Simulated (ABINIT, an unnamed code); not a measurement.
# GaP (F-43m): elastic constants by linear response, part 2 of 4

Aim: elastic and dielectric response of GaP (F-43m).

ABINIT 10.8.3; DFT LDA, scalar-relativistic, plane waves, PseudoDojo norm-conserving pseudopotentials.

So far, gap on the k-mesh (eV): step 2 (a first look) 1.50; step 5 (empty bands) 1.39. The relaxed cell has a = 5.388 Å (conventional setting).

## 6. Zone-centre response

The derivative of the wavefunctions by k comes first, since the response to a field is built on it; then the field and the displacements that symmetry doesn't supply are solved at q = 0. Strain perturbations add the elastic and piezoelectric tensors.

It reads the wavefunctions written in step 4.

Contents of dfpt_gamma.abi:

```
ndtset 2

# common to the responses
getwfk_filepath "gso_WFK"
kptopt 2
nqpt 1
qpt 0.0 0.0 0.0
asr 0
chneut 0

# d/dk
rfelfd1 2
rfdir1 1 1 1
iscf1 -3
tolwfr1 1.0d-20

# displacements, field, strain
rfphon2 1
rfatpol2 1 2
rfdir2 1 1 1
rfelfd2 3
getddk2 1
rfstrs2 3
tolvrs2 1.0d-10
prtwf2 0

# basis, mesh and filling
ecut 44.0
ecutsm 3.0
ngkpt 6 6 6
nshiftk 4
shiftk 
    0.5 0.5 0.5
    0.5 0.0 0.0
    0.0 0.5 0.0
    0.0 0.0 0.5
istwfk *1
occopt 1
nband 9
nstep 100
diemac 9.0
prtebands 0
prtgsr 0
useylm 1

# cell and atoms
acell 7.199113972 7.199113972 7.199113972
rprim 
    -0.7071067812 0.0 0.7071067812
    0.0 0.7071067812 0.7071067812
    -0.7071067812 0.7071067812 0.0
ntypat 2
znucl 31 15
natom 2
typat 1 2
xred 
    0.0 0.0 0.0
    0.25 0.25 0.25
pp_dirpath "./pseudo"
pseudos "Ga.upf, P.upf"
```

Run with:

```sh
OMP_NUM_THREADS=1 mpirun -n 4 abinit dfpt_gamma.abi > dfpt_gamma.log
```

Numbers of over 12 decimals in the logs are rounded to 6 here.

dfpt_gamma.abo, the main output file:

```text
[banners, grids, parts of the stress and lines that vanish by symmetry left out]
- input  file    -> dfpt_gamma.abi
- output file    -> dfpt_gamma.abo
- root for input  files -> dfpt_gammai
[...]
DATASET    1 : space group F-4 3 m (#216); Bravais cF (face-center cubic)
[...]
nfft =       91125          nkpt =         432
[...]
DATASET    2 : space group F-4 3 m (#216); Bravais cF (face-center cubic)
[...]
nfft =       91125          nkpt =         432
[...]
== DATASET  1 ==================================================================
[...]
cutoff_energies: {ecut:  44.0, pawecutdg:  -1.0, }
[...]
- 15.00000   5.00000  180309                  znucl, zion, pspdat
[...]
Perturbation : derivative vs k along direction   1
[...]
-ETOT  1  -42.835289094419     -4.284E+01 1.365E+00 0.000E+00
 ETOT  2  -42.990511426578     -1.552E-01 7.383E-02 0.000E+00
 ETOT  3  -42.993910930646     -3.400E-03 5.103E-03 0.000E+00
 ETOT  4  -42.994081844567     -1.709E-04 6.353E-04 0.000E+00
 ETOT  5  -42.994094066134     -1.222E-05 5.553E-05 0.000E+00
[...]
At SCF step   22   max residual=  1.00E-20 < tolwfr=  1.00E-20 =>converged.
[...]
Perturbation : derivative vs k along direction   2
[...]
-ETOT  1  -42.835289094121     -4.284E+01 1.365E+00 0.000E+00
[...]
At SCF step   22   max residual=  1.00E-20 < tolwfr=  1.00E-20 =>converged.
[...]
Perturbation : derivative vs k along direction   3
[...]
-ETOT  1  -42.835289093823     -4.284E+01 1.365E+00 0.000E+00
[...]
At SCF step   22   max residual=  1.00E-20 < tolwfr=  1.00E-20 =>converged.
[...]
1        1       1.8447651037    0.0000000000
     1        2      -0.9223825519    0.0000000000
     1        3      -0.9223825519   -0.0000000000
     2        1      -0.9223825519    0.0000000000
     2        2       1.8447651037   -0.0000000000
     2        3       0.9223825519   -0.0000000000
     3        1      -0.9223825519   -0.0000000000
     3        2       0.9223825519   -0.0000000000
     3        3       1.8447651037    0.0000000000
[...]
== DATASET  2 ==================================================================
[...]
cutoff_energies: {ecut:  44.0, pawecutdg:  -1.0, }
[...]
Perturbation : displacement of atom   1   along direction   1
[...]
-ETOT  1   23.818734855175     -3.102E+04 3.377E+01 1.292E+02
[...]
At SCF step   11       vres2   =  3.70E-11 < tolvrs=  1.00E-10 =>converged.
[...]
Perturbation : displacement of atom   2   along direction   1
[...]
-ETOT  1   6.141401     -1.808E+02 2.118E+00 1.088E+03
[...]
At SCF step   10       vres2   =  3.38E-11 < tolvrs=  1.00E-10 =>converged.
[...]
Perturbation : homogeneous electric field along direction   1
[...]
-ETOT  1  -220.18508014378     -2.202E+02 5.987E+01 5.895E+04
[...]
At SCF step   12       vres2   =  4.05E-11 < tolvrs=  1.00E-10 =>converged.
[...]
-ETOT  1   16.384150904299     -1.600E+02 1.535E+00 4.542E+04
[...]
At SCF step   11       vres2   =  6.94E-11 < tolvrs=  1.00E-10 =>converged.
[...]
-ETOT  1   16.387303273227     -1.600E+02 1.535E+00 4.543E+04
[...]
-ETOT  1   16.386637945174     -1.600E+02 1.606E+00 4.543E+04
[...]
-ETOT  1   3.923219     -1.045E+02 3.488E-01 1.585E+04
[...]
-ETOT  1   3.922827     -1.045E+02 3.488E-01 1.585E+04
[...]
At SCF step   10       vres2   =  1.48E-11 < tolvrs=  1.00E-10 =>converged.
[...]
-ETOT  1   3.922948     -1.045E+02 3.488E-01 1.585E+04
[...]
ETOT  9  0.863693     -1.644E-10 3.393E-10 4.155E-09
 ETOT 10  0.863693     -1.168E-11 1.831E-11 1.460E-11
 At SCF step   10       vres2   =  1.46E-11 < tolvrs=  1.00E-10 =>converged.
[...]
Dielectric tensor, in cartesian coordinates,
[...]
1    4   1    4        10.7631662128        -0.0000000000
   1    4   2    4        -0.0000000000        -0.0000000000
   1    4   3    4        -0.0000000000        -0.0000000000
   2    4   1    4        -0.0000000000        -0.0000000000
   2    4   2    4        10.7631662128        -0.0000000000
   2    4   3    4         0.0000000000        -0.0000000000
   3    4   1    4        -0.0000000000        -0.0000000000
   3    4   2    4         0.0000000000        -0.0000000000
   3    4   3    4        10.7631662128        -0.0000000000
  Effective charges, in cartesian coordinates,
[...]
1    1   1    4         2.0463849575         0.0000000000
   2    1   1    4        -0.0000000000         0.0000000000
   3    1   1    4         0.0000000000         0.0000000000
   1    2   1    4        -2.0550101855         0.0000000000
   2    2   1    4         0.0000000000         0.0000000000
[...]
Effective charges, in cartesian coordinates,
[...]
Rigid-atom elastic tensor , in cartesian coordinates,
[...]
Rigid-atom proper piezoelectric tensor, in cartesian coordinates,
[...]
2    4   2    6         0.0135123672         0.0000000000
   2    4   3    6         0.0000000000         0.0000000000
   3    4   1    5        -0.0000000000         0.0000000000
   3    4   2    5         0.0000000000         0.0000000000
   3    4   3    5         0.0000000000         0.0000000000
   3    4   1    6         0.0000000000         0.0000000000
   3    4   2    6         0.0000000000         0.0000000000
   3    4   3    6         0.0135123691         0.0000000000
  Phonon wavevector (reduced coordinates) :  0.00000  0.00000  0.00000
 Phonon energies in Hartree :
[...]
Phonon frequencies in cm-1    :
-  8.431575E-01  8.431576E-01  8.431577E-01  3.651007E+02  3.651007E+02
-  3.651007E+02
  Phonon at Gamma, with non-analyticity in the
[...]
Phonon energies in Hartree :
[...]
Phonon frequencies in cm-1    :
-  8.431575E-01  8.431576E-01  8.859358E-01  3.651007E+02  3.651007E+02
-  3.953046E+02
  Phonon at Gamma, with non-analyticity in the
[...]
Phonon energies in Hartree :
[...]
Phonon frequencies in cm-1    :
-  8.431575E-01  8.431577E-01  8.859357E-01  3.651007E+02  3.651007E+02
-  3.953046E+02
  Phonon at Gamma, with non-analyticity in the
[...]
Phonon energies in Hartree :
[...]
Phonon frequencies in cm-1    :
-  8.431576E-01  8.431577E-01  8.859356E-01  3.651007E+02  3.651007E+02
-  3.953046E+02
[...]
fcart2     0.0000000000E+00  0.0000000000E+00  0.0000000000E+00
           strten2     0.0000000000E+00  0.0000000000E+00  0.0000000000E+00
================================================================================
```

Numbers from this step:

* miss of the charge sum rule: 0.008625 e
* largest acoustic frequency at the zone centre before the sum rule: 0.84 cm⁻¹
* highest optical zone-centre mode (no LO-TO term): 365.1 cm⁻¹
* lowest optical zone-centre mode: 365.1 cm⁻¹
* mean high-frequency dielectric constant: 10.76
* largest Born charge in size (third of the trace): 2.055 e

Born charge (rows field, columns displacement), before the sum rule (e), principal values of the symmetric part by kind of site:

```csv
atom,atoms with these values,low,middle,high,mean
Ga1,1,2.05,2.05,2.05,2.05
P2,1,-2.06,-2.06,-2.06,-2.06
```

In full for P2:

```
-2.06  0.00  0.00
 0.00 -2.06  0.00
 0.00  0.00 -2.06
```

High-frequency dielectric tensor:

```
10.76  0.00  0.00
 0.00 10.76  0.00
 0.00  0.00 10.76
```

The acoustic modes at Γ come out as far as 0.8 cm⁻¹ from zero, where they should vanish, a small numerical error; the Born charges miss their sum rule by 0.0086 e, which is good.

## 7. Modes with the sum rule

anaddb reads the merged derivatives, imposes the acoustic sum rule and charge neutrality, and adds the LO-TO term along chosen directions. Relaxed-ion constants follow from the clamped ones, the internal strain and the force constants.

Contents of anaddb.abi:

```
ddb_filepath "gamma_DDB"
output_file "anaddb.abo"
outdata_prefix "anaddb"
asr 1
chneut 1
enunit 2
eivec 1
nph1l 1
qph1l 0.0 0.0 0.0 1.0
dieflag 3
nph2l 3
qph2l 
    1.0 0.0 0.0 0.0
    0.0 0.0 1.0 0.0
    1.0 1.0 1.0 0.0
elaflag 3
instrflag 1
piezoflag 3
```

Contents of mrgddb.in:

```
gamma_DDB
merged
2
dfpt_gammao_DS2_DDB
gso_DDB
```

Run with:

```sh
mrgddb < mrgddb.in > mrgddb.log
OMP_NUM_THREADS=1 anaddb anaddb.abi > anaddb.log
```

anaddb.abo, the main output file:

```text
[banners, grids, parts of the stress and lines that vanish by symmetry left out]
-outvars_anaddb: echo values of input variables ----------------------

 Flags :
[...]
Dielectric Tensor and Effective Charges
[...]
Effective charge tensors after
[...]
Phonon wavevector (reduced coordinates) :  0.00000  0.00000  0.00000
 Phonon energies in Hartree :
[...]
Phonon energies in meV     :
-  0.000000E+00  0.000000E+00  0.000000E+00  4.526667E+01  4.526667E+01
-  4.526667E+01
 Phonon frequencies in cm-1    :
-  0.000000E+00  0.000000E+00  0.000000E+00  3.651003E+02  3.651003E+02
-  3.651003E+02
 Phonon frequencies in Thz     :
-  0.000000E+00  0.000000E+00  0.000000E+00  1.094543E+01  1.094543E+01
-  1.094543E+01
 Phonon energies in Kelvin  :
-  0.000000E+00  0.000000E+00  0.000000E+00  5.252979E+02  5.252979E+02
-  5.252979E+02
[...]
-  1  0.00000000E+00  0.00000000E+00  2.33406096E-03
-     0.00000000E+00  0.00000000E+00  0.00000000E+00
-  2  0.00000000E+00  0.00000000E+00  2.33406099E-03
-     0.00000000E+00  0.00000000E+00  0.00000000E+00
[...]
-  1  0.00000000E+00  2.33406096E-03  0.00000000E+00
-     0.00000000E+00  0.00000000E+00  0.00000000E+00
-  2  0.00000000E+00  2.33406099E-03  0.00000000E+00
-     0.00000000E+00  0.00000000E+00  0.00000000E+00
[...]
-  1  2.33406096E-03  0.00000000E+00  0.00000000E+00
-     0.00000000E+00  0.00000000E+00  0.00000000E+00
-  2  2.33406099E-03  0.00000000E+00  0.00000000E+00
-     0.00000000E+00  0.00000000E+00  0.00000000E+00
[...]
-  1  0.00000000E+00  0.00000000E+00  1.55568314E-03
-     0.00000000E+00  0.00000000E+00  0.00000000E+00
-  2  0.00000000E+00  1.23925377E-07 -3.50189603E-03
-     0.00000000E+00  0.00000000E+00  0.00000000E+00
[...]
-  1  2.80938419E-07 -1.55568312E-03  0.00000000E+00
-     0.00000000E+00  0.00000000E+00  0.00000000E+00
-  2 -6.32402003E-07  3.50189598E-03  1.23930375E-07
-     0.00000000E+00  0.00000000E+00  0.00000000E+00
[...]
-  1  1.55568312E-03  2.80938854E-07  0.00000000E+00
-     0.00000000E+00  0.00000000E+00  0.00000000E+00
-  2 -3.50189598E-03 -6.32402983E-07  0.00000000E+00
-     0.00000000E+00  0.00000000E+00  0.00000000E+00
[...]
-     1         -0.000000    -0.000000    -0.000000     0.000000
-     2         -0.000000    -0.000000     0.000000     0.000000
-     3         -0.000000     0.000000    -0.000000     0.000000
-     4          0.000021    -0.000096     2.706641     2.706641
-     5          0.000489    -2.706641    -0.000096     2.706641
-     6          2.706641     0.000489    -0.000021     2.706641
[...]
-   1     Real    0.0000E+00  0.0000E+00  0.0000E+00  0.0000E+00  0.0000E+00  0.0000E+00  0.0000E+00
[...]
-   2     Real    0.0000E+00  0.0000E+00  0.0000E+00  0.0000E+00  0.0000E+00  0.0000E+00  0.0000E+00
[...]
-   3     Real    0.0000E+00  0.0000E+00  0.0000E+00  0.0000E+00  0.0000E+00  0.0000E+00  0.0000E+00
[...]
-   4     Real    0.0000E+00  1.3471E-13  1.0757E-04 -3.0102E-14  8.5063E-10 -3.8067E-09  1.0757E-04
[...]
-   5     Real    3.5081E-12  1.0757E-04  1.3472E-13 -1.9426E-08 -6.8747E-13  3.8068E-09  1.0757E-04
[...]
-   6     Real    1.0757E-04  3.5081E-12  0.0000E+00  1.9426E-08 -8.4994E-10 -1.5349E-13  1.0757E-04
[...]
Phonon at Gamma, with non-analyticity in the
[...]
Phonon energies in Hartree :
[...]
Phonon energies in meV     :
-  0.000000E+00  0.000000E+00  0.000000E+00  4.526667E+01  4.526667E+01
-  4.900565E+01
 Phonon frequencies in cm-1    :
-  0.000000E+00  0.000000E+00  0.000000E+00  3.651003E+02  3.651003E+02
-  3.952572E+02
 Phonon frequencies in Thz     :
-  0.000000E+00  0.000000E+00  0.000000E+00  1.094543E+01  1.094543E+01
-  1.184951E+01
 Phonon energies in Kelvin  :
-  0.000000E+00  0.000000E+00  0.000000E+00  5.252979E+02  5.252979E+02
-  5.686870E+02
[...]
-  1  0.00000000E+00  0.00000000E+00  2.33406096E-03
-     0.00000000E+00  0.00000000E+00  0.00000000E+00
-  2  0.00000000E+00  0.00000000E+00  2.33406099E-03
-     0.00000000E+00  0.00000000E+00  0.00000000E+00
[...]
Phonon at Gamma, with non-analyticity in the
[...]
Phonon energies in Hartree :
[...]
Phonon energies in meV     :
-  0.000000E+00  0.000000E+00  0.000000E+00  4.526667E+01  4.526667E+01
-  4.900565E+01
 Phonon frequencies in cm-1    :
-  0.000000E+00  0.000000E+00  0.000000E+00  3.651003E+02  3.651003E+02
-  3.952572E+02
 Phonon frequencies in Thz     :
-  0.000000E+00  0.000000E+00  0.000000E+00  1.094543E+01  1.094543E+01
-  1.184951E+01
 Phonon energies in Kelvin  :
-  0.000000E+00  0.000000E+00  0.000000E+00  5.252979E+02  5.252979E+02
-  5.686870E+02
[...]
Phonon at Gamma, with non-analyticity in the
[...]
Phonon energies in Hartree :
[...]
Phonon energies in meV     :
-  0.000000E+00  0.000000E+00  0.000000E+00  4.526667E+01  4.526667E+01
-  4.900565E+01
 Phonon frequencies in cm-1    :
-  0.000000E+00  0.000000E+00  0.000000E+00  3.651003E+02  3.651003E+02
-  3.952572E+02
 Phonon frequencies in Thz     :
-  0.000000E+00  0.000000E+00  0.000000E+00  1.094543E+01  1.094543E+01
-  1.184951E+01
 Phonon energies in Kelvin  :
-  0.000000E+00  0.000000E+00  0.000000E+00  5.252979E+02  5.252979E+02
-  5.686870E+02
[...]
-  1  0.00000000E+00 -2.33406095E-03  0.00000000E+00
-     0.00000000E+00  0.00000000E+00  0.00000000E+00
-  2  0.00000000E+00 -2.33406098E-03  0.00000000E+00
-     0.00000000E+00  0.00000000E+00  0.00000000E+00
[...]
-  1  2.33406096E-03  0.00000000E+00  0.00000000E+00
-     0.00000000E+00  0.00000000E+00  0.00000000E+00
-  2  2.33406099E-03  0.00000000E+00  0.00000000E+00
-     0.00000000E+00  0.00000000E+00  0.00000000E+00
[...]
-  1  2.30185379E-04  9.66728017E-04 -1.19691340E-03
-     0.00000000E+00  0.00000000E+00  0.00000000E+00
-  2 -5.18155171E-04 -2.17613787E-03  2.69429305E-03
-     0.00000000E+00  0.00000000E+00  0.00000000E+00
[...]
-  1  1.24917895E-03 -8.23935862E-04 -4.25243091E-04
-     0.00000000E+00  0.00000000E+00  0.00000000E+00
-  2 -2.81194460E-03  1.85470784E-03  9.57236761E-04
-     0.00000000E+00  0.00000000E+00  0.00000000E+00
[...]
Direction                     Dielectric constant
[...]
Elastic Tensor (clamped ion) (unit:10^2GP):
[...]
Elastic Tensor (relaxed ion) (unit:10^2GP):
[...]
Calculation of the tensor related to piezoelectric effetc
[...]
Proper piezoelectric constants (clamped ion) (unit:c/m^2)
[...]
Increase cutoff energy or k-points sampling.
[...]
Proper piezoelectric constants (relaxed ion) (unit:c/m^2)
[...]
0.00000000      0.12676005      0.00000000
     -0.00000000      0.00000000      0.12676012
-
```

This step gave:

| Quantity | Value |
| --- | --- |
| mean static dielectric constant | 12.61 |
| highest mode moved by the LO-TO term | 395.3 cm⁻¹ |

No LO-TO term; unit eigenvectors of the mass-weighted matrix, from anaddb's displacements. The modes at Γ (shares of kinetic energy by element, %):

```csv
mode,frequency (cm⁻¹),symmetry,Ga %,P %
1,0.0,acoustic,69,31
2,0.0,acoustic,69,31
3,0.0,acoustic,69,31
4,365.1,T2,31,69
5,365.1,T2,31,69
6,365.1,T2,31,69
```

Displacements in mode 5 (365.1 cm⁻¹), the largest set to 1:
```
Ga1  0.00 -0.44  0.00
P2   0.00  1.00  0.00
```

Trace of the oscillator strength, degenerate modes summed. Infrared lines, with heights relative to the strongest:

```csv
position (cm⁻¹),lines merged,"IR intensity, relative"
365,3,100
```

Static dielectric tensor (ions relaxed, fixed cell):

```
12.61  0.00  0.00
 0.00 12.61  0.00
 0.00  0.00 12.61
```

C, clamped ions (GPa):

```
142.4  63.7  63.7   0.0   0.0   0.0
 63.7 142.4  63.7   0.0   0.0   0.0
 63.7  63.7 142.4   0.0   0.0   0.0
  0.0   0.0   0.0  96.3   0.0   0.0
  0.0   0.0   0.0   0.0  96.3   0.0
  0.0   0.0   0.0   0.0   0.0  96.3
```

C, relaxed ions (GPa):

```
142.4  63.7  63.7   0.0   0.0   0.0
 63.7 142.4  63.7   0.0   0.0   0.0
 63.7  63.7 142.4   0.0   0.0   0.0
  0.0   0.0   0.0  70.8   0.0   0.0
  0.0   0.0   0.0   0.0  70.8   0.0
  0.0   0.0   0.0   0.0   0.0  70.8
```

Piezoelectric e, clamped ions (C/m²). Tensor:

```csv
field along,xx,yy,zz,yz,xz,xy
x,0,0,0,0.7731,0,0
y,0,0,0,0,0.7731,0
z,0,0,0,0,0,0.7731
```

Piezoelectric e, relaxed ions (C/m²). Tensor:

```csv
field along,xx,yy,zz,yz,xz,xy
x,0,0,0,0.1268,0,0
y,0,0,0,0,0.1268,0
z,0,0,0,0,0,0.1268
```

The rule moves no optical mode by more than 0.1 cm⁻¹.

(Part 2 of 4 ends here.)

[Host names and launcher messages were left out of these logs when they were recorded.]

[Logs are printed without paths, hosts, clocks, repeated set-up lines and the standing remarks that a program may print on its own settings, such as how far it seeks lower states.]

[Hosts, paths, dates, database ids (printed as entryN), source tags and the programs' standing remarks are cut or masked in the printed files.]
